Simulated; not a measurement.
# Formation energy and levels of the interstitial F_i (void) in In2O3 (R-3c)

Charge states of F_i (void) in In2O3 (R-3c), set against the band edges. Model: a cell of 80 host atoms with 1 F put in.

Program: an electronic-structure code. Level of theory: place-levels on r2SCAN runs: charge-transition levels and formation energies with image-charge correction and potential alignment at the atomic sites; PAW set soft_1. Results are calculated unless marked as measured.

The experiments to compare with:

For In2O3, rhombohedral (corundum-type), from the matched diffraction card and hexagonal indexing (hydrothermally grown microspheres, annealed at 400 C), “Fabrication and performance enhancement of an In2O3/BiVO4 heterojunction for N-butanol gas sensing applications” (2024, pmc:11650617) gives, by UV-visible absorption, Tauc-type extrapolation: band gap (optical gap from linear extrapolation of the absorption edge) 3.08 eV [Tauc-type extrapolation of powder absorption edge; transition type (direct or indirect) …].

### Step 1. Set-up

The cell holds 81 atoms: 32 In, 48 O and 1 F. Its edges and angles: a = 11.607 Å, b = 11.607 Å, c = 11.607 Å, α = 56.7°, β = 56.7°, γ = 56.7°. It derives from In2O3 (space group R-3c). Nearest the centre at fractional (0.267, 0.221, 0.262): F81 at 0.00 Å, O8 at 2.10 Å, O7 at 2.10 Å, In1 at 2.10 Å, In3 at 2.10 Å, O6 at 2.31 Å, O10 at 2.31 Å, O9 at 2.50 Å.

Screening for the image-charge correction: ε∞ = (5.22, 5.22, 4.98), ε0 = (12.14, 12.14, 15.15), computed on the host (DFPT, PBEsol, on the r2SCAN cell), and a cell off the functional's own equilibrium shifts the ionic part.

The cell's shortest repeat is 11.0 Å.

### Step 2. What was run first

A transition level is the Fermi level at which two charge states cost the same, so each charge needs its own total energy, at its own relaxed structure.

Each atom starts 0.05 Å or so off its site in a random direction. Forces are taken at one point at (¼, ¼, ¼). The cell holds 1 electron more than the neutral one, with a uniform background that keeps it neutral on the whole.

The sampling was tested on the host first: at the k-points planned (1x1x1 shifted 0.25 0.25 0.25) its energy lies 0.006 eV an atom from the dense-mesh value, under the bound of 0.02 eV set for this test; that bounds the host's error, not the defect's.

One of the inputs; charge, spin and start change from state to state.

qm1.relax/input.yaml

```yaml
crystal:
  lattice:
    - [5.50869548, 3.18044685, 9.70899349]
    - [-5.50869548, 3.18044685, 9.70899349]
    - [0.0, -6.36089361, 9.70899352]
  atoms:
    - { symbol: In, position: [0.32146711, 0.32146711, 0.32146711] }
    - { symbol: In, position: [0.42853289, 0.42853289, 0.42853289] }
    - { symbol: In, position: [0.17853289, 0.17853289, 0.17853289] }
[... 1 atom line left out ...]
    - { symbol: O, position: [0.02329444, 0.375, 0.22670556] }
    - { symbol: O, position: [0.375, 0.22670556, 0.02329444] }
    - { symbol: O, position: [0.22670556, 0.02329444, 0.375] }
    - { symbol: O, position: [0.47670556, 0.125, 0.27329444] }
    - { symbol: O, position: [0.27329444, 0.47670556, 0.125] }
    - { symbol: O, position: [0.125, 0.27329444, 0.47670556] }
[... 1 atom line left out ...]
    - { symbol: In, position: [0.42853289, 0.42853289, 0.92853289] }
[... 1 atom line left out ...]
    - { symbol: In, position: [0.07146711, 0.07146711, 0.57146711] }
[... 7 atom lines left out ...]
    - { symbol: In, position: [0.42853289, 0.92853289, 0.42853289] }
[... 1 atom line left out ...]
    - { symbol: In, position: [0.07146711, 0.57146711, 0.07146711] }
[... 4 atom lines left out ...]
    - { symbol: O, position: [0.27329444, 0.97670556, 0.125] }
[... 9 atom lines left out ...]
    - { symbol: O, position: [0.27329444, 0.97670556, 0.625] }
[... 2 atom lines left out ...]
    - { symbol: In, position: [0.92853289, 0.42853289, 0.42853289] }
[... 1 atom line left out ...]
    - { symbol: In, position: [0.57146711, 0.07146711, 0.07146711] }
[... 11 atom lines left out ...]
    - { symbol: O, position: [0.875, 0.22670556, 0.52329444] }
[... 3 atom lines left out ...]
    - { symbol: O, position: [0.625, 0.27329444, 0.97670556] }
[... 4 atom lines left out ...]
    - { symbol: O, position: [0.52329444, 0.875, 0.22670556] }
[... 15 atom lines left out ...]
    - { symbol: F, position: [0.266581, 0.22134, 0.262079] }
  host:
    repeats: [2, 2, 2]
    atoms:
      - { symbol: In, position: [0.64293421, 0.64293421, 0.64293421] }
      - { symbol: In, position: [0.85706579, 0.85706579, 0.85706579] }
      # ... 8 more atoms of the perfect host
total_charge: -1
basis:
  ecutwfc: 500
  xc_grid: 2
hamiltonian:
  xc: r2scan
  pseudopotentials: { kind: paw, paw: { folder: soft_1 } }
kpoints:
  mp_grid: { grid: [1, 1, 1], shift: [0.25, 0.25, 0.25] }
scf:
  occupations: { method: fixed }
  max_iter: 80
output:
  forces: true
  charged_corrections:
    epsilon: [5.22, 5.22, 4.98]
    static_epsilon: [12.14, 12.14, 15.15]
    defect_position: [0.266581, 0.22134, 0.262079]
relax:
  f_tol: 0.02
  max_steps: 80
  random_displacement: { amplitude: 0.05, seed: 9487 }
checkpoint:
  write: "../qm1.relax.run"
  compress: false
  write_wavefunctions: true
  write_every: 100000
```

Started as:

```console
$ dft run input.yaml --threads 4 --pin off --max-ram 15073MiB --backend cpu --events-out ev --progress --plain --runs-dir out
```

Defect states can disperse in a cell of this size, so the energy is taken again at a 2×2×2 shifted mesh, on the relaxed structure.

The run of this state that the levels use, under r2SCAN:

qm1.point/input.yaml

```yaml
crystal:
  checkpoint: "../qm1.relax.run"
  host: checkpoint
total_charge: -1
basis:
  ecutwfc: 500
  xc_grid: 2
hamiltonian:
  xc: r2scan
  pseudopotentials: { kind: paw, paw: { folder: soft_1 } }
kpoints:
  mp_grid: { grid: [2, 2, 2], shift: [0.5, 0.5, 0.5] }
scf:
  occupations: { method: fermi_dirac, width: 0.01 }
  max_iter: 80
output:
  forces: true
  eigenvalues: true
  charged_corrections:
    epsilon: [5.22, 5.22, 4.98]
    static_epsilon: [12.14, 12.14, 15.15]
    defect_position: [0.266581, 0.22134, 0.262079]
  eigenstates: { localisation: true }
  populations: true
  band_densities: [{ bands: [v1, v1] }, { bands: [c1, c1] }]
  write_density: true
  write_potential: true
  volumetric_format: npy
  elf: true
checkpoint:
  read: "../qm1.relax.run"
  write: "../qm1.point.run"
  compress: false
  write_wavefunctions: false
  write_every: 100000
```

Relaxations under r2SCAN at one point at (¼, ¼, ¼); times on 4 threads of Arm Neoverse V2, shared host:

```
charge  moment (μB)  occupations    outcome  steps  largest displacement against the far atoms (Å)     time
    −1            0        fixed  converged      5                                            0.27  4.3 min
     0            1        fixed  converged     15                                            0.91   23 min
```

Single points under r2SCAN at a 2×2×2 shifted mesh; times on 4 threads of Arm Neoverse V2, shared host:

```csv
charge,moment (μB),occupations,outcome,time
−1,0,fermi-dirac,converged,3.8 min
0,1,fermi-dirac,converged,10 min
```

Distances (Å) from F81 to the nearest atoms after relaxation with r2SCAN:

```csv
charge,moment (μB),1.,2.,3.,4.,5.,6.
−1,0,In 2.06,In 2.06,O 2.48,O 2.48,O 2.49,O 2.49
0,1,O 2.11,In 2.16,In 2.35,O 2.37,In 2.53,O 2.54
```

### Step 3. place-levels, r2SCAN

A charged cell interacts with its images and the background, and its potential has another zero than the host's. place-levels removes the first by a point-charge model, screened by the static dielectric constant since the ions have relaxed around the charge, and the second by comparing potentials at atoms far from the defect.

The host is a run of the defect-free crystal in the same cutoffs, grids and k-points, so that basis and sampling errors cancel in part in the differences. The host is run in a cell of 10 atoms on a matching mesh. Its band edges are searched through the zone by a band path, so the gap is smaller than, or equal to, that on the mesh. Chemical potentials are energies per atom of F (F2 molecule), run with the same functional and cutoff.

levels.point.yaml

```yaml
host:
  run: host.point.run
states: [qm1.point.run, q0_M1.point.run]
geometry_from:
  qm1.point.run: qm1.relax.run
  q0_M1.point.run: q0_M1.relax.run
  host.point.run: host.relax.run
chemical_potentials:
  F:
    energy: -806.862156
    dataset: "<sha256 of the dataset>"
epsilon: [5.22, 5.22, 4.98]
static_epsilon: [12.14, 12.14, 15.15]
vertical:
  - { from: qm1.point.run, to: qm1.point_neutral.run }
```

Started as:

```console
$ dft place-levels levels.point.yaml -- --threads 4 --pin off --max-ram 15073MiB
```

Numbers of over 12 decimals in the logs are rounded to 6 here.

Output:

```text
[... repeated set-up lines and file paths are left out, and long positions are rounded to six places ...]
(0/-1) 0.739 eV above the valence edge, 1.063 eV under the conduction edge
formation energy of charge 0: +0.208 eV with the Fermi level at the valence edge
formation energy of charge -1: +0.947 eV with the Fermi level at the valence edge
vertical -1 to 0: no energy, since no alignment is typed
  the change from vertical[0].from (qm1.point.run) to vertical[0].to (qm1.point_neutral.run): by its potential at epsilon [5.22, 5.22, 4.98] it stands at 0.251 0.249 0.251, with an rms radius of about 3.8 Å (2.2 2.2 2.2 Å across the planes of the cell's [...]
  edges by r2scan, gap 1.801 eV; the host is sampled to repeats of 22.03 Å
  the defect's cells are sampled to repeats of 22.03 Å, like sampling
  charge 0: +0.000 eV for its dipole among its images, +0.112 omitted
  charge -1: -207690.9503 eV with its correction of +0.069 eV, at epsilon [12.14, 12.14, 15.15], aligned at sites: +0.0887 eV, mean over 26 atomic sites at or beyond 5.51 Å from the defect at [0.2666, 0.2213, 0.2621], with +0.000000 for the charge's moments [...]
  of states[1] (q0_M1.point.run): the far atoms show a dipole or second moment of the defect's charge, for which the correction takes or leaves out 0.112 eV: further moments aren't read, and the relaxed atoms' own pattern can pass for one, so compare a larger [...]
  of states[0] (qm1.point.run): it parts from the run at its places by a charge that spreads by about 2.2 Å along one vector (1.6 Å or more is wide), by its potential at epsilon [5.22, 5.22, 4.98], taken for that of held ions (one typed too small widens it), [...]
  of vertical[0].from (qm1.point.run): it parts from the run at its places by a charge that spreads by about 2.2 Å along one vector (1.6 Å or more is wide), by its potential at epsilon [5.22, 5.22, 4.98], taken for that of held ions (one typed too small [...]
  vertical[0].to (qm1.point_neutral.run): levels filled in part (TS 0.011 eV): its energy is of no whole electron's
  of vertical[0].to (qm1.point_neutral.run): stability_check_not_made
```

It took 0.22 s on 4 threads of Arm Neoverse V2, shared host.

Levels between the charges placed, in eV above the valence top:

```csv
,gap (eV),(0/−1)
r2SCAN,1.80,0.74
```

Corrections by state:

```csv
charge,moment (μB),image terms and alignment (eV),band filling (eV),ε used,"over the lowest of its charge, as the program ranks them, band filling apart (eV)"
0,1.0,0.000,-,-,0.000
−1,0.0,0.069,-,"principal values (12.14, 12.14, 15.15)",0.000
```

The charged structures listed were also run neutral, and place-levels reads from each pair, by the potential or the spins, how wide the charge is by which they differ; that can be the carrier of either run.

```csv
charge,rms radius (Å),spread where it is widest against the cell (Å),wide from (Å),reading
−1,3.8,2.19,1.57,wide
```

The neutral runs of these pairs need not share the spin of the lowest neutral state, and very wide values only mean spread over the cell.

From the program's caveats on the states, each cut to its opening words:

- charge 0 (1 μB): the far atoms show a dipole or second moment of the defect's charge, for which the correction takes or leaves out 0.112 eV: further moments aren't read, and [...]
- charge 0 (1 μB): its displacements don't fall off away from the defect: farther atoms stand 0.023 Å off the host's places
- charge 0 (1 μB): flagged: stability check not made
- charge −1: it parts from the run at its places by a charge that spreads by about 2.2 Å along one vector (1.6 Å or more is wide), by its potential at epsilon [5.22, 5.22, [...]

The host's formation energy from the elements is -1.822 eV per atom; it sets how far the chemical potentials can move.

Limit set by the element alone; other compounds of these elements are not counted. Chemical potentials from the elements' reference states: In 0.00 eV, O -3.04 eV, F 0.00 eV. Formation energy by charge state (In-rich; gap 1.80 eV):

```
charge  at valence top (eV)  at conduction bottom (eV)  correction included (eV)
     0                 0.21                       0.21                      0.00
    −1                 0.95                      -0.85                      0.07
```

(Fermi level (eV), lowest formation energy (eV)): (0.00, 0.21), (0.16, 0.21), (0.33, 0.21), (0.49, 0.21), (0.65, 0.21), (0.82, 0.13), (0.98, -0.04), (1.15, -0.20), (1.31, -0.36), (1.47, -0.53), (1.64, -0.69), (1.80, -0.85)

Limit set by the element alone; other compounds of these elements are not counted. Chemical potentials from the elements' reference states: O 0.00 eV, In -4.56 eV, F 0.00 eV. Formation energy by charge state (O-rich; gap 1.80 eV):

```
charge  at valence top (eV)  at conduction bottom (eV)  correction included (eV)
     0                 0.21                       0.21                      0.00
    −1                 0.95                      -0.85                      0.07
```

(Fermi level (eV), lowest formation energy (eV)): (0.00, 0.21), (0.16, 0.21), (0.33, 0.21), (0.49, 0.21), (0.65, 0.21), (0.82, 0.13), (0.98, -0.04), (1.15, -0.20), (1.31, -0.36), (1.47, -0.53), (1.64, -0.69), (1.80, -0.85)

### Step 4. Effect of the sampling

The relaxations' own energies give the levels at their sampling, for comparison.

levels.relax_mesh.yaml

```yaml
host:
  run: host.relax.run
states: [qm1.relax.run, q0_M1.relax.run]
chemical_potentials:
  F:
    energy: -806.862156
    dataset: "<sha256 of the dataset>"
```

Started as:

```console
$ dft place-levels levels.relax_mesh.yaml -- --threads 4 --pin off --max-ram 15073MiB
```

Output:

```text
(0/-1) 0.736 eV above the valence edge, 1.059 eV under the conduction edge
formation energy of charge 0: +0.187 eV with the Fermi level at the valence edge
formation energy of charge -1: +0.923 eV with the Fermi level at the valence edge
  edges by r2scan, gap 1.795 eV; the host is sampled to repeats of 11.02 Å
[... the lines on each state left out ...]
```

Wall time 0.1 s (4 threads).

Levels between neighbouring charges, in eV above the valence top:

|  | gap (eV) | (0/−1) |
| --- | --- | --- |
| one point at (¼, ¼, ¼) | 1.80 | 0.74 |
| a 2×2×2 shifted mesh | 1.80 | 0.74 |

Going from one point at (¼, ¼, ¼) to a 2×2×2 shifted mesh moves the levels that carry no band-filling term by up to 0.00 eV and formation energies against the elements by up to 0.02 eV.

### Step 5. Outcome

| Item | Value |
| --- | --- |
| gap of the host | 1.80 eV (r2SCAN) |
| level (0/minus 1) | 0.74 eV above the valence top |
| lowest of the charges placed, just above the valence top (0.02 eV) | 0 |
| lowest of the charges placed, just below the conduction bottom (0.02 eV) | −1 |
| lowest formation energy at mid-gap of the charges run, In-rich | 0.05 eV |
| lowest formation energy at mid-gap of the charges run, O-rich | 0.05 eV |

In words: Of the charges placed (−1 and 0), the lowest changes at 0.74 eV (0/−1) above the valence top, in a gap of 1.80 eV. Charges above 0 and below −1 were not placed, so these runs say nothing of levels that involve them. States placed: 0 at 1 μB; −1 at 0 μB. Other spin states or structures, where not listed, weren't placed. At charge 0 the atom put in ends up to 0.9 Å from its starting place, so the name tells the start alone and the levels can join different sites. F is taken at its element; compounds, which aren't counted here, bound the chemical potentials and would shift these formation energies. Going from one point at (¼, ¼, ¼) to a 2×2×2 shifted mesh moves the levels that carry no band-filling term by up to 0.00 eV and formation energies against the elements by up to 0.02 eV. Limits: r2SCAN makes the gap too small and tends to spread out bound carriers; where a gas molecule sets a chemical potential or the host's formation energy, its binding is uncorrected; spin–orbit coupling, which can matter with heavy atoms, is left out.

Comparison with the measured values:

| quantity | measured | r2SCAN |
| --- | --- | --- |
| band gap (least gap of the host; the measured gap is an optical one, which needn't be the least gap) (eV) | 3.08 | 1.80 (-1.28 eV) |

Measured values from pmc:11650617 (2024).

**Verdict.** The band gap is off by -1.28 eV. Local and semilocal functionals usually give gaps below the measured ones. An optical gap can lie under the band gap by the exciton's binding. Spin-orbit coupling, left out here, can change the gap with such heavy elements. Zero-point and thermal motion shift the measured gap.

[Logs are printed without paths, hosts, clocks, repeated set-up lines and the standing remarks that a program may print on its own settings, such as how far it seeks lower states.]

[Hosts, paths, dates, database ids (printed as entryN), source tags and the programs' standing remarks are cut or masked in the printed files.]

[Where a table of states has a column of steps, it counts the stored structures, which are thinned; the runs took as many ionic steps or more.]

[A defect's name tells the site on which it was built; relaxed atoms can leave that site.]

[For some hosts the program warned that the k-mesh of the response run may be too coarse for force constants and the static dielectric constant; such warnings are not shown here.]
